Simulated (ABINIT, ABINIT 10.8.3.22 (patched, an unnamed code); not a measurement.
# AlP (F-43m): bands and cutoff in G0W0 with ABINIT

Wanted: a converged G0W0 gap of AlP (F-43m), or an estimate of the limit.

Method: PBE and many-body steps on it, plane waves, in ABINIT 10.8.3.22 (patched build).

The database entry behind the starting cell differs from later determinations by our own check (0.1 to 0.3 % short, probably kX units), so it need not match the best structure at ambient conditions.

### Step 1. Set-up

It takes space group F-43m (No. 216, cubic). The conventional cell has a = 5.451 Å, b = 5.451 Å, c = 5.451 Å, α = 90.00°, β = 90.00°, γ = 90.00°. Nearest to Al lie 4 P at 2.36 Å. Nearest to P lie 4 Al at 2.36 Å. Farther neighbours are not listed.

Structure file:

```cif
data_structure
_symmetry_space_group_name_H-M 'F-43m'
_symmetry_Int_Tables_number 216
_cell_length_a 5.4510
_cell_length_b 5.4510
_cell_length_c 5.4510
_cell_angle_alpha 90.000
_cell_angle_beta 90.000
_cell_angle_gamma 90.000
_cell_volume 161.97
loop_
_atom_site_label
_atom_site_type_symbol
_atom_site_symmetry_multiplicity
_atom_site_Wyckoff_symbol
_atom_site_fract_x
_atom_site_fract_y
_atom_site_fract_z
_atom_site_occupancy
Al1 Al 4 a 0.00000 0.00000 0.00000 1
P1 P 4 d 0.25000 0.25000 0.75000 1
```

The cell and positions come from the Crystallography Open Database and are kept as given unless a step says otherwise.

### Step 2. Empty states on the mesh, 4×4×4 mesh, 290 bands

This step: ABINIT 10.8.3.22 (patched build); DFT, PBE, plane waves, norm-conserving pseudopotentials.

The sums over transitions need many empty states on a uniform mesh; this step solves for them.

Contents of run.abi:

```
acell 3*1.0 Angstrom
rprim 
  -0.000000000000 2.725500000000 2.725500000000
  2.725500000000 -0.000000000000 2.725500000000
  2.725500000000 2.725500000000 -0.000000000000
ntypat 2
znucl 13 15
natom 2
typat 1 2
xred 
  0.000000000000 0.000000000000 0.000000000000
  0.250000000000 0.250000000000 0.250000000000
pp_dirpath "pseudos"
pseudos "Al.upf, P.upf"
ecut 18
ngkpt 4 4 4
nshiftk 1
shiftk 0 0 0
kptopt 1
chksymbreak 0
iscf -2
irdden 1
istwfk *1
nband 290
nbdbuf 26
tolwfr 1e-09
nstep 60
prtvol 0
indata_prefix "in"
outdata_prefix "out"
tmpdata_prefix "tmp"
```

The run is started by

```console
$ abinit run.abi > log
```

Numbers of over 12 decimals in the logs are rounded to 6 here.

The log of the run:

```text
.Version 10.8.3.22 of ABINIT. v10.8.2 released Aug 2026.

 Symmetries : space group F-4 3 m (#216); Bravais cF (face-center cubic)
[... echo of the input left out ...]
== DATASET  1 ==================================================================
-   mpi_nproc: 1, omp_nthreads: -1 (-1 if OMP is not activated)

--- !DatasetInfo
iteration_state: {dtset: 1, }
dimensions: {natom: 2, nkpt: 8, mband: 290, nsppol: 1, nspinor: 1, nspden: 1, mpw: 1008, }
cutoff_energies: {ecut:  18.0, pawecutdg:  -1.0, }
[...]
7.16404    7.16404    7.17993    7.17993    7.17993    7.26343    7.26343    7.26555
   7.26555    7.26556    7.26746    7.31804    7.31805    7.31817    7.36841    7.37261
   7.38331    7.38360
 prteigrs : prtvol=0 or 1, do not print more k-points.

== END DATASET(S) ==============================================================
================================================================================

 -outvars: echo values of variables after computation  --------
            nband         290
             nkpt           8
          spgroup         216
 [... the other variables as echoed above ...]

 Calculation completed.
```

Elapsed: 70 s, on 1 MPI rank of Arm Neoverse V2, shared host; peak memory 0.09 GiB.

This step gave:

* gap: 1.564 eV
* k of the valence top: 0, 0, 0
* k of the conduction bottom: 0.5, 0.5, 0
* least direct gap: 3.325 eV
* k points computed: 8
* lowest point of the top converged band, above the valence top: 186.3599 eV

On this mesh the gap is 1.564 eV.

The density comes from a self-consistent run that is not shown.

### Step 3. Screening, 4×4×4 mesh, 36 bands, screening to 76.2 eV

The RPA dielectric matrix is built and inverted for each q.

This step: RPA screening on PBE, plane waves, norm-conserving pseudopotentials.

run.abi, as its differences from that of step 2:

```diff
@@ -20,10 +20,11 @@
 chksymbreak 0
-iscf -2
-irdden 1
 istwfk *1
-nband 290
-nbdbuf 26
-tolwfr 1e-09
-nstep 60
-prtvol 0
+occopt 1
+irdwfk 1
+optdriver 3
+nband 36
+ecuteps 2.8
+inclvkb 2
+awtr 1
+symchi 1
 indata_prefix "in"
```

The run is started by

```console
$ abinit run.abi > log
```

The log of the run:

```text
.Version 10.8.3.22 of ABINIT. v10.8.2 released Aug 2026.

 Symmetries : space group F-4 3 m (#216); Bravais cF (face-center cubic)
[... echo of the input left out ...]
== DATASET  1 ==================================================================
-   mpi_nproc: 1, omp_nthreads: -1 (-1 if OMP is not activated)

--- !DatasetInfo
iteration_state: {dtset: 1, }
dimensions: {natom: 2, nkpt: 8, mband: 36, nsppol: 1, nspinor: 1, nspden: 1, mpw: 1008, }
cutoff_energies: {ecut:  18.0, pawecutdg:  -1.0, }
electrons: {nelect:   8.00000000E+00, charge:   0.00000000E+00, occopt:   1.00000000E+00, tsmear:   1.00000000E-02, }

 SCREENING: Calculation of the susceptibility and dielectric matrices

 Based on a program developped by R.W. Godby, V. Olevano, G. Onida, and L. Reining.
 Incorporated in ABINIT by V. Olevano, G.-M. Rignanese, and M. Torrent.
.Using double precision arithmetic ; gwpc =  8

[... cell and pseudopotentials left out ...]
--------------------------------------------------------------------------------

 ==== K-mesh for the wavefunctions ====
 Number of points in the irreducible wedge :     8
[... list of points left out ...]
 Together with 24 symmetry operations and time-reversal symmetry
 yields    64 points in the full Brillouin Zone.

 ==== Q-mesh for the screening function ====
 Number of points in the irreducible wedge :     8
[... list of points left out ...]
 Together with 24 symmetry operations and time-reversal symmetry
 yields    64 points in the full Brillouin Zone.

 setmesh: FFT mesh size selected  =    20x   20x   20
          total number of points  =         8000

 vcoul_init : cutoff-mode = AUXILIARY_FUNCTION
 q-points for optical limit:   1
     1)      0.000010    0.000020    0.000030

- screening: taking advantage of time-reversal symmetry
- Maximum band index for partially occupied states nbvw = 4
- Remaining bands to be divided among processors   nbcw = 32
- Number of bands treated by each node ~32

 Number of electrons calculated from density =    8.0000; Expected =    8.0000
 average of density, n =  0.029277
 r_s =    2.0128
 omega_plasma =   16.5051 [eV]

 calculating chi0 at frequencies [eV] :
  1    0.000000E+00    0.000000E+00
  2    0.000000E+00    1.650509E+01

--------------------------------------------------------------------------------
  q-point number  1        q = ( 0.000000, 0.000000, 0.000000) [r.l.u.]
--------------------------------------------------------------------------------
[... chi0 elements left out ...]
 For q-point:  0.000010 0.000020 0.000030
  dielectric constant =  10.6879
  dielectric constant without local fields =  12.1723

  Average fulfillment of the sum rule on Im[epsilon] for q-point    1 :     68.51  [%]
[... wings left out ...]
  q-point number  2        q = ( 0.250000, 0.000000, 0.000000) [r.l.u.]
--------------------------------------------------------------------------------
[... chi0 elements left out ...]
  Average fulfillment of the sum rule on Im[epsilon] for q-point    2 :     83.08  [%]

 [... 6 further q-points ...]
```

Run time: 3.2 s. Hardware: 1 MPI rank; peak memory 0.09 GiB.

This step gave:

* ε∞ with local fields, on this mesh, along the program's q direction: 10.69
* the same without local fields: 12.17
* plasma frequency: 16.51 eV
* plane waves in the screening matrix: 59

Local fields lower ε∞ by 12 %. On a Γ-centred mesh this coarse the value itself is usually too large, while a short band sum pulls it down.

### Step 4. 36 bands, 76.2 eV

The self-energy is evaluated for the states that the input lists, and the levels follow from it, in one-shot runs by the linearised quasiparticle equation.

This step: G0W0 on PBE, plane waves, norm-conserving pseudopotentials.

run.abi, as its differences from that of step 3:

```diff
@@ -23,8 +23,17 @@
 irdwfk 1
-optdriver 3
+optdriver 4
 nband 36
+gwcalctyp 0
+ecutsigx 18
+symsigma 1
+nkptgw 2
+kptgw 
+  0.0000000000 0.0000000000 0.0000000000
+  0.5000000000 0.5000000000 0.0000000000
+bdgw 
+  2 8
+  3 6
 ecuteps 2.8
-inclvkb 2
-awtr 1
-symchi 1
+irdscr 1
+ppmodel 1
 indata_prefix "in"
```

The run is started by

```console
$ abinit run.abi > log
```

The log of the run:

```text
.Version 10.8.3.22 of ABINIT. v10.8.2 released Aug 2026.

 Symmetries : space group F-4 3 m (#216); Bravais cF (face-center cubic)
[... echo of the input left out ...]
== DATASET  1 ==================================================================
-   mpi_nproc: 1, omp_nthreads: -1 (-1 if OMP is not activated)

--- !DatasetInfo
iteration_state: {dtset: 1, }
dimensions: {natom: 2, nkpt: 8, mband: 36, nsppol: 1, nspinor: 1, nspden: 1, mpw: 1008, }
cutoff_energies: {ecut:  18.0, pawecutdg:  -1.0, }
electrons: {nelect:   8.00000000E+00, charge:   0.00000000E+00, occopt:   1.00000000E+00, tsmear:   1.00000000E-02, }

 SIGMA: Calculation of the GW corrections

 Based on a program developped by R.W. Godby, V. Olevano, G. Onida, and L. Reining.
 Incorporated in ABINIT by V. Olevano, G.-M. Rignanese, and M. Torrent.
.Using double precision arithmetic ; gwpc =  8

[... cell and pseudopotentials left out ...]
--------------------------------------------------------------------------------

 ==== K-mesh for the wavefunctions ====
 Number of points in the irreducible wedge :     8
[... list of points left out ...]
 Together with 24 symmetry operations and time-reversal symmetry
 yields    64 points in the full Brillouin Zone.

 ==== Q-mesh for screening function ====
 Number of points in the irreducible wedge :     8
[... list of points left out ...]
 Together with 24 symmetry operations and time-reversal symmetry
 yields    64 points in the full Brillouin Zone.

 vcoul_init : cutoff-mode = AUXILIARY_FUNCTION
 q-points for optical limit:   1
     1)      0.000010    0.000020    0.000030
 setmesh: FFT mesh size selected  =    27x   27x   27
          total number of points  =        19683

 Number of electrons calculated from density =    8.0000; Expected =    8.0000
 average of density, n =  0.029277
 r_s =    2.0128
 omega_plasma =   16.5051 [eV]

 === KS Band Gaps ===
  >>>> For spin  1
   Minimum direct gap =   3.3252 [eV], located at k-point      :   0.0000  0.0000  0.0000
   Fundamental gap    =   1.5639 [eV], Top of valence bands at :   0.0000  0.0000  0.0000
                                       Bottom of conduction at :   0.5000  0.5000  0.0000
 SIGMA fundamental parameters:
 PLASMON POLE MODEL  1
 number of plane-waves for SigmaX                  965
 number of plane-waves for SigmaC and W             59
 number of plane-waves for wavefunctions           965
 number of bands                                    36
 number of independent spin polarizations            1
 number of spinorial components                      1
 number of k-points in IBZ                           8
 number of q-points in IBZ                           8
 number of symmetry operations                      24
 number of k-points in BZ                           64
 number of q-points in BZ                           64
 number of frequencies for dSigma/dE                 9
 frequency step for dSigma/dE [eV]                0.25
 number of omega for Sigma on real axis              0
 max omega for Sigma on real axis  [eV]           0.00
 zcut for avoiding poles [eV]                     0.10

 EPSILON^-1 parameters (SCR file):
 dimension of the eps^-1 matrix on file             59
 dimension of the eps^-1 matrix used                59
 number of plane-waves for wavefunctions           965
 number of bands                                    36
 number of q-points in IBZ                           8
 number of frequencies                               2
 number of real frequencies                          1
 number of imag frequencies                          1

 matrix elements of self-energy operator (all in [eV])

 Perturbative Calculation

--- !SelfEnergy_ee
iteration_state: {dtset: 1, }
kpoint     : [   0.000,    0.000,    0.000, ]
spin       : 1
KS_gap     :    3.325
QP_gap     :    4.182
Delta_QP_KS:    0.857
data: !SigmaeeData |
     Band     E0 <VxcDFT>   SigX SigC(E0)      Z dSigC/dE  Sig(E)    E-E0       E
        2   3.875 -11.917 -14.194   1.855   0.771  -0.297 -12.242  -0.325   3.550
        3   3.875 -11.917 -14.194   1.855   0.771  -0.297 -12.242  -0.325   3.550
        4   3.875 -11.917 -14.194   1.855   0.771  -0.297 -12.242  -0.325   3.550
        5   7.200 -10.063  -5.461  -3.923   0.784  -0.275  -9.531   0.532   7.732
        6   8.440  -9.549  -4.917  -3.946   0.781  -0.280  -9.013   0.536   8.976
        7   8.440  -9.549  -4.917  -3.946   0.781  -0.280  -9.013   0.536   8.976
        8   8.440  -9.549  -4.917  -3.946   0.781  -0.280  -9.013   0.536   8.976

--- !SelfEnergy_ee
iteration_state: {dtset: 1, }
kpoint     : [   0.500,    0.500,    0.000, ]
spin       : 1
KS_gap     :    3.679
QP_gap     :    4.465
Delta_QP_KS:    0.786
data: !SigmaeeData |
     Band     E0 <VxcDFT>   SigX SigC(E0)      Z dSigC/dE  Sig(E)    E-E0       E
        3   1.760 -10.976 -14.079   2.432   0.761  -0.315 -11.486  -0.511   1.249
        4   1.760 -10.976 -14.079   2.432   0.761  -0.315 -11.486  -0.511   1.249
        5   5.439  -8.285  -4.492  -3.448   0.798  -0.254  -8.010   0.275   5.714
        6   6.343  -9.002  -4.950  -3.493   0.794  -0.260  -8.558   0.444   6.787

== END DATASET(S) ==============================================================
================================================================================

 -outvars: echo values of variables after computation  --------
           etotal      0.0000000000E+00
            nband          36
             nkpt           8
          spgroup         216
 [... the other variables as echoed above ...]

 Calculation completed.
```

Elapsed: 2.2 s, on 1 MPI rank; peak memory 0.09 GiB.

This step gave:

```
G0W0 gap on the points computed              : 2.164 eV
starting gap on the mesh                     : 1.564 eV
k of the valence top                         : 0, 0, 0
k of the conduction bottom                   : 0.5, 0.5, 0
Z at the valence top                         : 0.771
Z at the conduction bottom                   : 0.798
least direct G0W0 gap on the computed points : 4.182 eV
```

The gap on the mesh goes from 1.56 eV to 2.16 eV, a correction of +0.60 eV.

### Step 5. Screening, 4×4×4 mesh, 110 bands, screening to 141.5 eV

This step: RPA screening on PBE, plane waves, norm-conserving pseudopotentials.

run.abi, as its differences from that of step 4:

```diff
@@ -23,17 +23,8 @@
 irdwfk 1
-optdriver 4
-nband 36
-gwcalctyp 0
-ecutsigx 18
-symsigma 1
-nkptgw 2
-kptgw 
-  0.0000000000 0.0000000000 0.0000000000
-  0.5000000000 0.5000000000 0.0000000000
-bdgw 
-  2 8
-  3 6
-ecuteps 2.8
-irdscr 1
-ppmodel 1
+optdriver 3
+nband 110
+ecuteps 5.2
+inclvkb 2
+awtr 1
+symchi 1
 indata_prefix "in"
```

The run is started by

```console
$ abinit run.abi > log
```

The log of the run:

```text
.Version 10.8.3.22 of ABINIT. v10.8.2 released Aug 2026.

 Symmetries : space group F-4 3 m (#216); Bravais cF (face-center cubic)
[... echo of the input left out ...]
== DATASET  1 ==================================================================
-   mpi_nproc: 1, omp_nthreads: -1 (-1 if OMP is not activated)

--- !DatasetInfo
iteration_state: {dtset: 1, }
dimensions: {natom: 2, nkpt: 8, mband: 110, nsppol: 1, nspinor: 1, nspden: 1, mpw: 1008, }
cutoff_energies: {ecut:  18.0, pawecutdg:  -1.0, }
electrons: {nelect:   8.00000000E+00, charge:   0.00000000E+00, occopt:   1.00000000E+00, tsmear:   1.00000000E-02, }

 SCREENING: Calculation of the susceptibility and dielectric matrices

 Based on a program developped by R.W. Godby, V. Olevano, G. Onida, and L. Reining.
 Incorporated in ABINIT by V. Olevano, G.-M. Rignanese, and M. Torrent.
.Using double precision arithmetic ; gwpc =  8

[... cell and pseudopotentials left out ...]
--------------------------------------------------------------------------------

 ==== K-mesh for the wavefunctions ====
 Number of points in the irreducible wedge :     8
[... list of points left out ...]
 Together with 24 symmetry operations and time-reversal symmetry
 yields    64 points in the full Brillouin Zone.

 ==== Q-mesh for the screening function ====
 Number of points in the irreducible wedge :     8
[... list of points left out ...]
 Together with 24 symmetry operations and time-reversal symmetry
 yields    64 points in the full Brillouin Zone.

 setmesh: FFT mesh size selected  =    24x   24x   24
          total number of points  =        13824

 vcoul_init : cutoff-mode = AUXILIARY_FUNCTION
 q-points for optical limit:   1
     1)      0.000010    0.000020    0.000030

- screening: taking advantage of time-reversal symmetry
- Maximum band index for partially occupied states nbvw = 4
- Remaining bands to be divided among processors   nbcw = 106
- Number of bands treated by each node ~106

 Number of electrons calculated from density =    8.0000; Expected =    8.0000
 average of density, n =  0.029277
 r_s =    2.0128
 omega_plasma =   16.5051 [eV]

 calculating chi0 at frequencies [eV] :
  1    0.000000E+00    0.000000E+00
  2    0.000000E+00    1.650509E+01

--------------------------------------------------------------------------------
  q-point number  1        q = ( 0.000000, 0.000000, 0.000000) [r.l.u.]
--------------------------------------------------------------------------------
[... chi0 elements left out ...]
 For q-point:  0.000010 0.000020 0.000030
  dielectric constant =  10.6880
  dielectric constant without local fields =  12.1745

  Average fulfillment of the sum rule on Im[epsilon] for q-point    1 :     89.24  [%]
[... wings left out ...]
  q-point number  2        q = ( 0.250000, 0.000000, 0.000000) [r.l.u.]
--------------------------------------------------------------------------------
[... chi0 elements left out ...]
  Average fulfillment of the sum rule on Im[epsilon] for q-point    2 :     91.84  [%]

 [... 6 further q-points ...]
```

The job ended after 16 s (1 MPI rank; peak memory 0.26 GiB).

This step gave:

```yaml
eps_infinity_with_local_fields_on_this_mesh_along_the_program_s_q_direction: 10.69
the_same_without_local_fields: 12.17
plasma_frequency: 16.51 eV
plane_waves_in_the_screening_matrix: 169
```

(Part 1 of 2 ends here.)

[Paths, hosts, dates, memory and timing lines, banners, echoed tables and standing remarks are left out of the program output.]

[Logs are printed without paths, hosts, clocks, repeated set-up lines and the standing remarks that a program may print on its own settings, such as how far it seeks lower states.]

[Runs of the session that timed out or met a known fault of the program may be left out.]

[Hosts, paths, dates, database ids (printed as entryN), source tags and the programs' standing remarks are cut or masked in the printed files.]

[G0W0 gaps are taken among the corrected bands and points alone; a level outside them can change the order at an edge.]

[Where the unnamed code stands beside ABINIT at settings called matched, ABINIT's density can come from a denser mesh and the files from another edition; pairs whose starting gaps differed by over 0.03 eV were left out, so agreement reads better than it is.]
